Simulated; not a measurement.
# Direct or indirect: SiSe2 sheet (P-3m1)

```xyz
3
Lattice="3.5097 0.0000 0.0000 -1.7549 3.0395 0.0000 0.0000 0.0000 17.8700" Properties=species:S:1:pos:R:3 pbc="T T T"
Se    0.0000    2.0263    7.4996
Se    1.7549    1.0132   10.3704
Si    0.0000    0.0000    8.9350
```

Method: PBE, independent particles, without spin-orbit coupling, line width 0.2 eV (Gaussian). The band structure gives a fundamental gap of 0.48 eV. The spectrum of vertical transitions near the edge:

```
E (eV)  absorbance (%), E ∥ xy
  0.00                    0.00
  0.12                    0.00
  0.24                    0.00
  0.36                    0.00
  0.48                    0.00
  0.60                    0.00
  0.72                    0.00
  0.84                    0.00
  0.96                    0.03
  1.08                    0.10
  1.20                    0.24
  1.32                    0.41
  1.44                    0.58
  1.56                    0.77
  1.68                    1.04
  1.80                    1.33
  1.92                    1.53
  2.04                    1.64
  2.16                    1.68
  2.28                    1.74
  2.40                    1.95
  2.52                    2.52
  2.64                    3.38
```

Problem. Is the gap direct or indirect, and about where do vertical transitions set in?

Solution. Indirect, by the band path, whose least direct gap is 1.09 eV. The curves fit this: they stay near zero above 0.48 eV and rise only from about 1.1 eV, though a forbidden direct transition would look alike. Lines are broadened by 0.2 eV, which spreads the edge, and phonons, which would give weak absorption from the fundamental gap up, are left out.

Note: cells built here by substitution need not match a known phase.

What the underlying runs cost (PBE, SiSe2, 3 atoms, k-mesh 7×7×1, cutoff 420 eV), all on 4 threads of AMD EPYC 9R45 (Zen 5), shared host:

| run | dense mesh | wall time |
| --- | --- | --- |
| cell relaxation | – | 2.5 s |
| SCF and bands | – | 0.84 s |
| SCF and optical response | 18×18×1 | 7.6 s |

[Logs are printed without paths, hosts, clocks, repeated set-up lines and the standing remarks that a program may print on its own settings, such as how far it seeks lower states.]
